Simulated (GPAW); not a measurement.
## A GW chain in GPAW: GaAs (P6_3mc)

How does a plane-wave GW calculation on GaAs (P6_3mc) run from the first input to the gap?

Method: LDA and many-body steps on it, plane waves, in GPAW 26.7.0.

### Step 1. The structure

Symmetry: P6_3mc, No. 186, hexagonal system. Conventional cell: a = 3.994 Å, b = 3.994 Å, c = 6.586 Å, α = 90.00°, β = 90.00°, γ = 120.00°. Nearest to Ga lie 4 As at 2.45 to 2.46 Å. As has 4 Ga at 2.45 to 2.46 Å nearest. Farther neighbours are not listed.

The cell and positions are those that the Materials Project relaxed with its own functionals (PBE, PBE+U or r2SCAN), kept fixed. This is not the form that GaAs usually takes at ambient conditions.

### Step 2. Ground state

This step: GPAW 26.7.0; DFT, LDA, plane waves, PAW.

The ground-state density comes first.

Contents of run.py:

```python
import json
import numpy as np
from gpaw.mpi import world
from ase import Atoms
from gpaw import GPAW, PW, FermiDirac

atoms = Atoms(['Ga', 'Ga', 'As', 'As'],
    cell=[[3.9935904432, 0.0000000000, 0.0000000000],
      [-1.9967952216, 3.4585507761, 0.0000000000],
      [0.0000000000, 0.0000000000, 6.5861091900]],
    scaled_positions=[[0.3333333333, 0.6666666667, 1.0000000000],
      [0.6666666667, 0.3333333333, 0.5000000000],
      [0.3333333333, 0.6666666667, 0.3740159000],
      [0.6666666667, 0.3333333333, 0.8740159000]],
    pbc=(True, True, True))
calc = GPAW(mode=PW(450),
    xc='LDA',
    kpts={'size': (6, 6, 4), 'gamma': True},
    occupations=FermiDirac(0.001),
    nbands=-8,
    convergence={'density': 1e-6, 'bands': -3},
    maxiter=100,
    txt='gs.txt')
atoms.calc = calc
res = {'energy': atoms.get_potential_energy()}
kpts = calc.get_ibz_k_points()
res['kpts'] = kpts
res['eigenvalues'] = [calc.get_eigenvalues(kpt=k) for k in range(len(kpts))]
res['n_electrons'] = calc.get_number_of_electrons()
calc.write('gs.gpw')

if world.rank == 0:
    with open('result.json', 'w') as f:
        json.dump(res, f, default=lambda x: x.tolist())
```

Started as:

```console
$ mpirun -n 4 gpaw python run.py
```

Numbers of over 12 decimals in the logs are rounded to 6 here.

The log of the run:

```text
__  _  _
 | _ |_)|_||  |
 |__||  | ||/\| - 26.7.0

Input parameters:
  mode=PW(ecut=450.000000),
  convergence={'density': 1e-06, 'bands': -3},
  kpts=MonkhorstPack(size=(6, 6, 4), gamma=True),
  maxiter=100,
  nbands=-8,
  occupations=Occupations(name='fermi-dirac', width=0.001, fixmagmom=False),
  xc=XC(name='LDA')
  [... matrices ...]
Diagonalizing LCAO Hamiltonian
Converting LCAO to pw mode

        Ga
            As

            Ga
        As

Atoms  # Å, Bohr magnetons
|   | symbol |         x |        y |        z |    initial magnetic moments |
| 0 |     Ga | -0.000000 | 2.305701 | 6.586109 | ( 0.0000,  0.0000,  0.0000) |
| 1 |     Ga |  1.996795 | 1.152850 | 3.293055 | ( 0.0000,  0.0000,  0.0000) |
| 2 |     As | -0.000000 | 2.305701 | 2.463310 | ( 0.0000,  0.0000,  0.0000) |
| 3 |     As |  1.996795 | 1.152850 | 5.756364 | ( 0.0000,  0.0000,  0.0000) |

Unit cell  # Å
| periodic |         x |        y |        z |  lengths |     angles |
|      yes |  3.993590 | 0.000000 | 0.000000 | 3.993590 |  90.000000 |
|      yes | -1.996795 | 3.458551 | 0.000000 | 3.993590 |  90.000000 |
|      yes |  0.000000 | 0.000000 | 6.586109 | 6.586109 | 120.000000 |

Number of symmetries: 6
Symmetry operations  # r_c * U_cc + t_c -> r_c
|   | kind |            matrix            |
| 0 |  σ   |  1, 1, 0,  0,-1, 0,  0, 0, 1 |
| 1 |  E   |  1, 0, 0,  0, 1, 0,  0, 0, 1 |
| 2 |  C3  |  0, 1, 0, -1,-1, 0,  0, 0, 1 |
| 3 |  σ   |  0,-1, 0, -1, 0, 0,  0, 0, 1 |
| 4 |  σ   | -1, 0, 0,  1, 1, 0,  0, 0, 1 |
| 5 |  C3  | -1,-1, 0,  1, 0, 0,  0, 0, 1 |

BZ-sampling:
  Number of BZ points: 144
  Number of IBZ points: 24

  Monkhorst-Pack size: [6, 6, 4]
  Monkhorst-Pack shift: [0.083333, 0.083333, 0.125]

K-points  # in reciprocal-cell coordinates
|     |                                coordinates |     weight |
|   0 | (  0.00000000,   0.00000000,   0.00000000) | 0.00694444 |
|   1 | (  0.00000000,   0.00000000,   0.25000000) | 0.01388889 |
|   2 | (  0.00000000,   0.00000000,   0.50000000) | 0.00694444 |
|   3 | (  0.16666667,   0.00000000,  -0.25000000) | 0.04166667 |
|   4 | (  0.16666667,   0.00000000,   0.00000000) | 0.04166667 |
|   5 | (  0.16666667,   0.00000000,   0.25000000) | 0.04166667 |
|   6 | (  0.16666667,   0.00000000,   0.50000000) | 0.04166667 |
|   7 | (  0.33333333,  -0.16666667,   0.00000000) | 0.04166667 |
|   8 | (  0.33333333,  -0.16666667,   0.25000000) | 0.08333333 |
|   9 | (  0.33333333,  -0.16666667,   0.50000000) | 0.04166667 |
| ... |                                            |            |
|  23 | (  0.50000000,   0.50000000,   0.50000000) | 0.02083333 |

Plane wave coefficients: 2000
Cutoff: 450.000000 eV

Spin-components: 1 (collinear spins)
Bands:           16
Projectors:      20
Spin-degeneracy: 2
Datatype:        complex128

  Storage: CPU
  Wave functions: 12_085_248 bytes (3_021_312 per core)
  Projectors: 17_372_544 bytes (4_343_136 per core)
  [... matrices ...]
Parallelization:
  kpt:    4
  domain: 1
  band:   1

Density:
  Valence electrons: 16.0
  Components: 1
  Grid points: [20 20 35]
  Charge: 0.0  # |e|

Potential:
  Grid points: [20 20 35]

species:
  Ga:
    name:    Gallium
    Z:       31.0
    valence: 3
    core:    28
    charge:  0.0  # [|e|]
    compensation charges:
      type: gauss
      rc: 0.37  # [Å]
      lmax: 2
    cutoffs:
      filter: 2.06  # [Å]
      core: 4.17  # [Å]
    projectors
    | kind |    occ | energy [eV] | rcut [Å] |
    |   4s |  2.000 |      -9.167 |    1.164 |
    |   4p |  1.000 |      -2.734 |    1.164 |
    |    s |        |      18.045 |    1.164 |
    |    p |        |      24.478 |    1.164 |
    |    d |        |       0.000 |    1.164 |

    Using partial waves for Ga as LCAO basis

  As:
    name:    Arsenic
    Z:       33.0
    valence: 5
    core:    28
    charge:  0.0  # [|e|]
    compensation charges:
      type: gauss
      rc: 0.33  # [Å]
      lmax: 2
    cutoffs:
      filter: 1.87  # [Å]
      core: 2.96  # [Å]
    projectors
    | kind |    occ | energy [eV] | rcut [Å] |
    |   4s |  2.000 |     -14.691 |    1.058 |
    |   4p |  3.000 |      -5.342 |    1.058 |
    |    s |        |      12.520 |    1.058 |
    |    p |        |      21.869 |    1.058 |
    |    d |        |       0.000 |    1.058 |

    Using partial waves for As as LCAO basis

Reference energy: -228455.927853  # eV

eigensolver:
  PPCG
  Converge bands: -3
  niter=2

density mixing:
  MSR1-Mixer
  Pratt-step length: 0.05
  Maximum mixing coefficient: 0.75
  Old densities: 10
  SVD Regularization: 0.005
  Good broyden scale: 1.0
  Trust region scale: 1.0
  Backstep threshold: 4.0
  History deletion threshold: 6.0
  Fourier metric: weight=20.0, sigma=0.015

occupation numbers:
  Fermi-Dirac:
    width: 0.0010  # eV

poisson solver:
  ecut: 3600.000000  # eV

xc functional:
  name: None

Initialization done in: 2.313 s

convergence criteria:
- Maximum integral of absolute [dens]ity change: 1e-06 electrons / valence electron
- Maximum [total energy] change in last 3 cyles: 0.0005 eV / valence electron
- Maximum integral of absolute [eigenst]ate change: 4e-08 eV^2 / valence electron
maximum number of iterations: 100

SCF iterations
|iter     |     time |      energy | eigst |  dens |
|iter:   1|  |  -19.433124 | +0.32 |       |
|iter:   2|  |  -19.388708 | -1.50 | -0.90 |
|iter:   3|  |  -19.156670 | -1.84 | -0.93 |
|iter:   4|  |  -19.152573 | -3.43 | -1.55 |
|iter:   5|  |  -19.152256c| -4.53 | -2.09 |
|iter:   6|  |  -19.152254c| -5.61 | -2.82 |
|iter:   7|  |  -19.152255c| -7.22 | -3.56 |
|iter:   8|  |  -19.152255c| -7.43c| -4.08 |
|iter:   9|  |  -19.152255c| -8.28c| -5.30 |
|iter:  10|  |  -19.152255c| -8.74c| -5.59 |
|iter:  11|  |  -19.152255c| -9.38c| -6.05c|

Converged in 11 steps
SCF loop duration: 3.740 s (0.340 s/step)
Energy contributions relative to reference atoms: (reference = -228455.927853)
  [... matrices ...]
Energy contributions:
  Kinetic:          50.653766
  Coulomb:         -45.220607
  Zero:              0.040600
  External:          0.000000
  Xc:              -24.626013
  Entropy:          -0.000000
  Spinorbit:         0.000000
  ----------------------------
  Free energy:     -19.152255
  Extrapolated:    -19.152255

dipole moment: (-0.000034, -0.000059, -12.996629)  # |e|*Ang

Fermi level: 4.666
Eigenvalues  # (at kpt = [0.000, 0.000, 0.000])
| band index |      eig [eV] | occ [0-2] |
|          0 |        -8.170 |     2.000 |
|          1 |        -6.571 |     2.000 |
|          2 |        -2.095 |     2.000 |
|          3 |         3.397 |     2.000 |
|          4 |         3.397 |     2.000 |
|          5 |         4.454 |     2.000 |
|          6 |         4.644 |     2.000 |
|          7 |         4.644 |     2.000 |
|          8 |         4.956 |     0.000 |
|          9 |         5.239 |     0.000 |
|         10 |         8.107 |     0.000 |
|         11 |         8.107 |     0.000 |
|         12 |         8.471 |     0.000 |
|         13 |        10.030 |     0.000 |
|         14 |        10.030 |     0.000 |
|         15 |        11.716 |     0.000 |

Gap: 0.312 eV
Transition (v -> c):
  (s=0, k=0, n=7, [0.00, 0.00, 0.00]) -> (s=0, k=0, n=8, [0.00, 0.00, 0.00])
No difference between direct/indirect transitions
# Writing to gs.gpw (mode='')
  [... matrices ...]
```

Run time: 8.3 s. Hardware: 4 MPI ranks of Intel Xeon Platinum 8259CL at 2.50GHz (Skylake/Cascade Lake), shared host; peak memory 0.67 GiB.

Numbers from this step:

* total energy: -19.15 eV
* gap: 0.3115 eV
* k of the valence top: 0, 0, 0
* k of the conduction bottom: 0, 0, 0
* least direct gap: 0.3115 eV

The gap is direct, at Γ.

### Step 3. Bands along the symmetry lines

The cheap functional maps the bands first; the places of the edges decide which points the dearer methods must see.

Contents of run.py:

```python
import json
import numpy as np
from gpaw.mpi import world
from gpaw import GPAW

path = [[0.000000, 0.000000, 0.000000],
    [0.062500, 0.000000, 0.000000],
    [0.125000, 0.000000, 0.000000],
    [0.187500, 0.000000, 0.000000],
    [0.250000, 0.000000, 0.000000],
    [0.312500, 0.000000, 0.000000],
    [0.375000, 0.000000, 0.000000],
    [0.437500, 0.000000, 0.000000],
    [0.500000, 0.000000, 0.000000],
    [0.479167, 0.041667, 0.000000],
    [0.458333, 0.083333, 0.000000],
    [0.437500, 0.125000, 0.000000],
    [0.416667, 0.166667, 0.000000],
    [0.395833, 0.208333, 0.000000],
    [0.375000, 0.250000, 0.000000],
    [0.354167, 0.291667, 0.000000],
    [0.333333, 0.333333, 0.000000],
    [0.291667, 0.291667, 0.000000],
    [0.250000, 0.250000, 0.000000],
    [0.208333, 0.208333, 0.000000],
    [0.166667, 0.166667, 0.000000],
    [0.125000, 0.125000, 0.000000],
    [0.083333, 0.083333, 0.000000],
    [0.041667, 0.041667, 0.000000],
    [0.000000, 0.000000, 0.000000],
    [0.000000, 0.000000, 0.062500],
    [0.000000, 0.000000, 0.125000],
    [0.000000, 0.000000, 0.187500],
    [0.000000, 0.000000, 0.250000],
    [0.000000, 0.000000, 0.312500],
    [0.000000, 0.000000, 0.375000],
    [0.000000, 0.000000, 0.437500],
    [0.000000, 0.000000, 0.500000],
    [0.062500, 0.000000, 0.500000],
    [0.125000, 0.000000, 0.500000],
    [0.187500, 0.000000, 0.500000],
    [0.250000, 0.000000, 0.500000],
    [0.312500, 0.000000, 0.500000],
    [0.375000, 0.000000, 0.500000],
    [0.437500, 0.000000, 0.500000],
    [0.500000, 0.000000, 0.500000],
    [0.479167, 0.041667, 0.500000],
    [0.458333, 0.083333, 0.500000],
    [0.437500, 0.125000, 0.500000],
    [0.416667, 0.166667, 0.500000],
    [0.395833, 0.208333, 0.500000],
    [0.375000, 0.250000, 0.500000],
    [0.354167, 0.291667, 0.500000],
    [0.333333, 0.333333, 0.500000],
    [0.291667, 0.291667, 0.500000],
    [0.250000, 0.250000, 0.500000],
    [0.208333, 0.208333, 0.500000],
    [0.166667, 0.166667, 0.500000],
    [0.125000, 0.125000, 0.500000],
    [0.083333, 0.083333, 0.500000],
    [0.041667, 0.041667, 0.500000],
    [0.000000, 0.000000, 0.500000],
    [0.500000, 0.000000, 0.500000],
    [0.500000, 0.000000, 0.437500],
    [0.500000, 0.000000, 0.375000],
    [0.500000, 0.000000, 0.312500],
    [0.500000, 0.000000, 0.250000],
    [0.500000, 0.000000, 0.187500],
    [0.500000, 0.000000, 0.125000],
    [0.500000, 0.000000, 0.062500],
    [0.500000, -0.000000, 0.000000],
    [0.333333, 0.333333, 0.500000],
    [0.333333, 0.333333, 0.437500],
    [0.333333, 0.333333, 0.375000],
    [0.333333, 0.333333, 0.312500],
    [0.333333, 0.333333, 0.250000],
    [0.333333, 0.333333, 0.187500],
    [0.333333, 0.333333, 0.125000],
    [0.333333, 0.333333, 0.062500],
    [0.333333, 0.333333, 0.000000]]
calc = GPAW('gs.gpw').fixed_density(kpts=path,
    symmetry='off',
    nbands=18,
    convergence={'bands': 14},
    txt='bands.txt')
res = {}
kpts = calc.get_ibz_k_points()
res['kpts'] = kpts
res['eigenvalues'] = [calc.get_eigenvalues(kpt=k) for k in range(len(kpts))]
res['n_electrons'] = calc.get_number_of_electrons()

if world.rank == 0:
    with open('result.json', 'w') as f:
        json.dump(res, f, default=lambda x: x.tolist())
```

Started as:

```console
$ mpirun -n 4 gpaw python run.py
```

The log of the run:

```text
Diagonalizing LCAO Hamiltonian
Converting LCAO to pw mode
convergence criteria:
- Maximum integral of absolute [eigenst]ate change: 4e-08 eV^2 / valence electron
maximum number of iterations: 100

SCF iterations
|iter     |     time |      energy | eigst |  dens |
|iter:   1|  |             | +0.46 |       |
|iter:   2|  |             | -1.25 |       |
|iter:   3|  |             | -2.65 |       |
|iter:   4|  |             | -3.84 |       |
|iter:   5|  |             | -4.96 |       |
|iter:   6|  |             | -6.26 |       |
|iter:   7|  |             | -7.39 |       |
|iter:   8|  |             | -8.24c|       |
SCF steps: 8
  __  _  _
 | _ |_)|_||  |
 |__||  | ||/\| - 26.7.0

Input parameters:
  mode=PW(ecut=450.000000),
  convergence={'bands': 14},
  gpts=array([20, 20, 35]),
  kpts=KPoints(kpts=array([[ 0.      ,  0.      ,  0.      ],
         [ 0.0625  ,  0.      ,  0.      ],
         [ 0.125   ,  0.      ,  0.      ],
         [ 0.1875  ,  0.      ,  0.      ],
[...]
[ 0.479167,  0.041667,  0.      ],
         [ 0.458333,  0.083333,  0.      ],
[...]
[ 0.416667,  0.166667,  0.      ],
[...]
[ 0.5     ,  0.      ,  0.0625  ],
         [ 0.5     , -0.      ,  0.      ],
[...]
[ 0.333333,  0.333333,  0.125   ],
         [ 0.333333,  0.333333,  0.0625  ],
         [ 0.333333,  0.333333,  0.      ]])),
  maxiter=100,
  nbands=18,
  occupations=Occupations(name='fermi-dirac', width=0.001, fixmagmom=False),
  parallel={},
  symmetry=Symmetry(point_group=False, time_reversal=False),
  xc=XC(name='LDA')
  [... matrices ...]
timing:  # [seconds]
  Total: 0.055  # ━━━━━━━━━━━━━━━━━━━━━━━━━━━━━━━━━━━━━━━━━━━━━━━━━━━━━━━━━━━
```

Wall time 11 s (4 MPI ranks); peak memory 0.75 GiB; 41 s of CPU time.

This step gave:

```
gap                        : 0.3115 eV
k of the valence top       : 0, 0, 0
k of the conduction bottom : 0, 0, 0
least direct gap           : 0.3115 eV
```

The gap is 0.312 eV, as in the run before at this level.

The electronic bands at the labelled points (eV, zero at the top of the highest filled band; v1 is the highest filled band, c1 the lowest empty one):

| point | v4 | v3 | v2 | v1 | c1 | c2 | c3 | c4 |
| --- | --- | --- | --- | --- | --- | --- | --- | --- |
| Γ | -1.25 | -0.19 | 0.00 | 0.00 | 0.31 | 0.59 | 3.46 | 3.46 |
| halfway | -3.58 | -2.12 | -1.06 | -0.68 | 1.64 | 2.24 | 4.04 | 4.39 |
| M | -4.13 | -2.72 | -2.45 | -1.22 | 1.22 | 2.21 | 3.72 | 4.54 |
| halfway | -4.16 | -3.39 | -2.57 | -2.19 | 2.70 | 2.89 | 3.55 | 5.28 |
| K | -4.56 | -3.08 | -3.08 | -2.85 | 2.12 | 4.67 | 4.67 | 6.23 |
| halfway | -3.97 | -2.83 | -1.31 | -1.21 | 2.75 | 2.92 | 3.55 | 3.99 |
| Γ | -1.25 | -0.19 | 0.00 | 0.00 | 0.31 | 0.59 | 3.46 | 3.46 |
| halfway | -1.10 | -1.10 | -0.24 | -0.24 | 0.79 | 1.65 | 3.70 | 3.70 |
| A | -0.71 | -0.71 | -0.71 | -0.71 | 1.33 | 1.33 | 4.28 | 4.28 |
| halfway | -2.46 | -2.46 | -1.52 | -1.52 | 2.00 | 2.00 | 4.06 | 4.06 |
| L | -2.22 | -2.22 | -2.10 | -2.10 | 1.18 | 1.18 | 2.86 | 2.86 |
| halfway | -3.24 | -3.24 | -1.88 | -1.88 | 1.81 | 1.81 | 3.90 | 3.90 |
| H | -3.88 | -3.88 | -1.75 | -1.75 | 1.97 | 1.97 | 4.65 | 4.65 |
| halfway | -2.38 | -2.38 | -2.18 | -2.18 | 2.77 | 2.77 | 3.92 | 3.92 |
| A | -0.71 | -0.71 | -0.71 | -0.71 | 1.33 | 1.33 | 4.28 | 4.28 |
| jump to L | -2.22 | -2.22 | -2.10 | -2.10 | 1.18 | 1.18 | 2.86 | 2.86 |
| halfway | -3.49 | -2.55 | -1.97 | -1.52 | 1.23 | 1.36 | 3.61 | 4.09 |
| M | -4.13 | -2.72 | -2.45 | -1.22 | 1.22 | 2.21 | 3.72 | 4.54 |
| jump to H | -3.88 | -3.88 | -1.75 | -1.75 | 1.97 | 1.97 | 4.65 | 4.65 |
| halfway | -4.38 | -3.21 | -2.48 | -2.48 | 2.88 | 3.18 | 3.18 | 6.08 |
| K | -4.56 | -3.08 | -3.08 | -2.85 | 2.12 | 4.67 | 4.67 | 6.23 |

### Step 4. Empty states on the mesh, 3×3×2 mesh, 594 bands

The sums over transitions need many empty states on a uniform mesh; this step solves for them.

Contents of run.py:

```python
import json
import numpy as np
from gpaw.mpi import world
from gpaw import GPAW

calc = GPAW('gs.gpw').fixed_density(kpts={'size': (3, 3, 2), 'gamma': True},
    parallel={'domain': 1, 'band': 1},
    txt='nscf.txt')
calc.diagonalize_full_hamiltonian(nbands=594)
calc.write('full.gpw', mode='all')
res = {}
kpts = calc.get_ibz_k_points()
res['kpts'] = kpts
res['eigenvalues'] = [calc.get_eigenvalues(kpt=k) for k in range(len(kpts))]
res['n_electrons'] = calc.get_number_of_electrons()

if world.rank == 0:
    with open('result.json', 'w') as f:
        json.dump(res, f, default=lambda x: x.tolist())
```

Started as:

```console
$ mpirun -n 4 gpaw python run.py
```

The log of the run:

```text
Diagonalizing LCAO Hamiltonian
Converting LCAO to pw mode
convergence criteria:
- Maximum integral of absolute [eigenst]ate change: 4e-08 eV^2 / valence electron
maximum number of iterations: 100

SCF iterations
|iter     |     time |      energy | eigst |  dens |
|iter:   1|  |             | +0.29 |       |
|iter:   2|  |             | -1.47 |       |
|iter:   3|  |             | -3.07 |       |
|iter:   4|  |             | -4.18 |       |
|iter:   5|  |             | -5.43 |       |
|iter:   6|  |             | -6.39 |       |
|iter:   7|  |             | -7.50c|       |
SCF steps: 7
  __  _  _
 | _ |_)|_||  |
 |__||  | ||/\| - 26.7.0

Input parameters:
  mode=PW(ecut=450.000000),
  convergence={'density': 1e-06, 'bands': -3},
  gpts=array([20, 20, 35]),
  kpts=MonkhorstPack(size=(3, 3, 2), gamma=True),
  maxiter=100,
  nbands=16,
  occupations=Occupations(name='fermi-dirac', width=0.001, fixmagmom=False),
  parallel={'domain': 1, 'band': 1},
  xc=XC(name='LDA')
Matrix size: 1967x1967
# Writing to full.gpw (mode='all')
  [... matrices ...]

timing:  # [seconds]
  Total: 18.689  # ━━━━━━━━━━━━━━━━━━━━━━━━━━━━━━━━━━━━━━━━━━━━━━━━━━━━━━━━━━
```

Wall time 24 s (4 MPI ranks); peak memory 1.7 GiB; 96 s of CPU time.

Numbers from this step:

- gap: 0.3115 eV
- k of the valence top: 0, 0, 0
- k of the conduction bottom: 0, 0, 0
- least direct gap: 0.3115 eV
- k points computed: 6
- lowest point of the top converged band, above the valence top: 189.1405 eV

On this mesh the gap is 0.312 eV.

(Continued in part 2 of 2.)

[Paths, hosts, dates, memory and timing lines, banners, echoed tables and standing remarks are left out of the program output.]

[Logs are printed without paths, hosts, clocks, repeated set-up lines and the standing remarks that a program may print on its own settings, such as how far it seeks lower states.]

[Runs of the session that timed out or met a known fault of the program may be left out.]

[Hosts, paths, dates, database ids (printed as entryN), source tags and the programs' standing remarks are cut or masked in the printed files.]
